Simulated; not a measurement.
# TiB₂: pressure shift of the E2g Raman mode from PBEsol phonons

## Problem

Titanium diboride is a hard, metallic ceramic built of flat boron honeycombs with titanium layers between them. In its hexagonal P6/mmm phase the E2g mode is the only Raman-active one: the two boron atoms of the cell move against each other within their plane, while titanium stays at rest. Pressure shortens the stiff boron bonds and raises the frequency, so the line can report the pressure on a small grain in a diamond anvil cell, where no strain gauge fits.

The tables give computed frequencies and pressures. At each volume the axial ratio was free to relax, so the path is that of hydrostatic pressure. Starting structures of one or more of the runs came from the Crystallography Open Database. A further run, at a much stronger compression, is withheld as a test; only its volume ratio and pressure are used in the estimates.

| quantity | symbol | value | unit | origin |
| --- | --- | --- | --- | --- |
| volume ratio of the withheld run | V^*/V_0 | 0.92 | – | imposed in the run |
| its pressure | P^* | 25.84 | GPa | computed [1] |
| shift read from a spectrum | Δω | 3 | cm⁻¹ | chosen condition |

[1] Computed: unnamed code, plane waves and PAW, PBEsol, linear response at the zone centre, on cells relaxed at the same level.

Frequency and pressure near rest (shape and atoms relaxed at each volume) (computed: unnamed code, plane waves and PAW, PBEsol, linear response at the zone centre, on cells relaxed at the same level):

| V/V₀ | ln(V/V₀) | P (GPa) | ω (cm⁻¹) | ln ω |
| --- | --- | --- | --- | --- |
| 0.98 | −0.02020 | 5.538 | 923.55 | 6.82822 |
| 1.00 | 0.00000 | −0.003 | 900.79 | 6.80327 |
| 1.02 | 0.01980 | −5.027 | 878.79 | 6.77855 |

1. Find the mode Grüneisen parameter, the bulk modulus and the frequency shift for each GPa at rest.
2. Find how the Grüneisen parameter drifts with volume.
3. Predict the frequency of the withheld run with a constant Grüneisen parameter, with its drift, and with a gauge linear in pressure.
4. What hydrostatic pressure does the small measured upward shift stand for?

## Solution

### The slope at rest

Let L = ln(V/V₀). The mode Grüneisen parameter and the bulk modulus are both logarithmic volume derivatives:

γ = −d ln ω/dL

B = −dP/dL

Dividing dω/dL = −γω by dP/dL = −B removes the volume:

dω/dP = γω/B

This is exact along the hydrostatic path. The approximation enters when the derivatives are replaced by central differences between the outer two rows:

γ = −(6.77855 − 6.82822)/(0.01980 + 0.02020) = 1.242

B₀ = −(−5.027 − 5.538) GPa/(0.01980 + 0.02020) = 264.1 GPa

dω/dP = 1.242 × 900.79 cm⁻¹/264.1 GPa = 4.24 cm⁻¹/GPa

### The drift of γ

The middle row splits the interval into a compressed and an expanded side:

γ₋ = −(6.80327 − 6.82822)/0.02020 = 1.235

γ₊ = −(6.77855 − 6.80327)/0.01980 = 1.248

Each value belongs to the middle of its own interval, and these midpoints lie half the full span apart:

γ′ = dγ/dL = (1.248 − 1.235)/(0.04000/2) = 0.65

This is a small difference of nearly equal numbers. An error of 0.1 cm⁻¹ in the rest frequency alone would move γ′ by about 0.6. Rounding of the printed values leaves it doubtful by a little over 0.1.

### Three routes to the strong compression

If γ is constant, its definition integrates to a power law:

ω = ω₀ (V/V₀)^(−γ)

ω*₍₁₎ = 900.79 cm⁻¹ × 0.9200^(−1.242) = 999.1 cm⁻¹

If γ varies linearly, as γ + γ′L, the integral gains a quadratic term:

ln ω = ln ω₀ − γL − ½γ′L²

Here L = ln 0.9200 = −0.08338 and L² = 0.006952, so ½γ′L² = 0.002260:

ω*₍₂₎ = 900.79 cm⁻¹ × exp(1.242 × 0.08338 − 0.002260) = 996.8 cm⁻¹

The linear gauge takes the pressure instead of the volume and keeps the slope at its rest value:

ω*₍₃₎ = 900.79 cm⁻¹ + 4.24 cm⁻¹/GPa × 25.84 GPa = 1010 cm⁻¹

Since the rest frequency is an input to all three, the shifts from rest are the sterner test:

Δω₍₁₎ = 999.1 − 900.79 = 98.3 cm⁻¹

Δω₍₂₎ = 996.8 − 900.79 = 96.0 cm⁻¹

Δω₍₃₎ = 1010 − 900.79 = 109 cm⁻¹

### Pressure from a small shift

For a small shift the slope at rest is enough:

P = Δω/(dω/dP) = 3.000 cm⁻¹/(4.24 cm⁻¹/GPa) = 0.708 GPa

### Comparison with the withheld run

| quantity | this estimate | held against | unit | estimate less reference |
| --- | --- | --- | --- | --- |
| frequency at V/V₀ = 0.92, constant γ | 999.1 | 996.4 (a) | cm⁻¹ | +2.7 (+0.3 %) |
| frequency at V/V₀ = 0.92, γ with its drift | 996.8 | 996.4 (a) | cm⁻¹ | +0.40 (+0.0 %) |
| frequency at V/V₀ = 0.92, linear in pressure | 1010 | 996.4 (a) | cm⁻¹ | +14 (+1.4 %) |
| shift from rest, constant γ | 98.3 | 95.6 (a) | cm⁻¹ | +2.7 (+2.8 %) |

(a) Full calculation of the withheld run, as in [1].

The reference is a full PBEsol phonon calculation at the compressed volume, at the same level as the input rows. It tests the extrapolation, not the functional.

The constant-γ law overshoots the shift by 2.7 cm⁻¹, or 2.8 %. The drift lowers the estimate by 2.3 cm⁻¹ and so accounts for most of this: γ falls as the crystal is compressed. What remains, 0.4 cm⁻¹, comes from the uncertain γ′: full calculations at further volumes give a slightly stronger drift, roughly 0.8.

The linear gauge is too high by about 14 cm⁻¹. Differentiating the slope once more, with d/dP = −(1/B) d/dL and B′ = dB/dP, shows why:

d²ω/dP² = (γω/B²)(γ − γ′/γ − B′)

The pressure column gives B′ directly. The one-sided slope of P is about 8 % steeper on the compressed side than on the expanded side, over a distance of 0.02 in L, so B′ is about 4. The bracket is then roughly 1.2 − 0.5 − 4 = −3.3. Stiffening dominates it, and the rising frequency offsets only part. At the test pressure, about a tenth of B₀, this second-order term takes some 16 % off the linear shift, or about 17 cm⁻¹. That is the right sign and size; the difference from 14 is left to higher orders.

Read backwards, the linear gauge would turn the full shift of 95.6 cm⁻¹ into roughly 23 GPa instead of 25.84 GPa. At strong compression it therefore reports too low a pressure. For the 3 cm⁻¹ shift the same curvature matters by less than one percent.

### What the gauge can be trusted for

The small shift stands for about 0.7 GPa. PBEsol bulk moduli of stiff metallic compounds are usually good to several percent, and the pressure inherits that doubt. An error of 1 cm⁻¹ in reading the line matters more, since it is a third of the signal. Laser heating also moves the line, normally downward, and would hide part of the pressure.

The result holds for hydrostatic stress only. In a film or under a contact, unequal stresses within the boron plane split the twofold E2g mode, and in-plane and axial stress shift it by different coefficients, so one line position doesn't fix the mean pressure.

### The next calculation

The frequencies here are harmonic and belong to the static volume. The next step is a quasi-harmonic calculation, with phonons of the whole zone at several volumes, which adds zero-point motion and thermal expansion. The larger cell lowers the rest frequency. It also softens the crystal, and by the bracket above each percent of added volume raises dω/dP by about 3 %. The pressure assigned to a given shift would therefore come out slightly lower.

Measured cost of this study's runs, whether or not they are used above (PBEsol, TiB2, 3 atoms, cutoff 420 eV), all on 4 threads of AMD EPYC 7B13 (Zen 3), shared host:

| run | k-mesh | runs | wall time |
| --- | --- | --- | --- |
| cell relaxation | 15×15×14 | 1 | 6.7 s |
| cell relaxation | 15×15×16 | 10 | 4 to 7.3 s each |
| DFPT phonons | 15×15×16 | 10 | 19 to 24 s each |
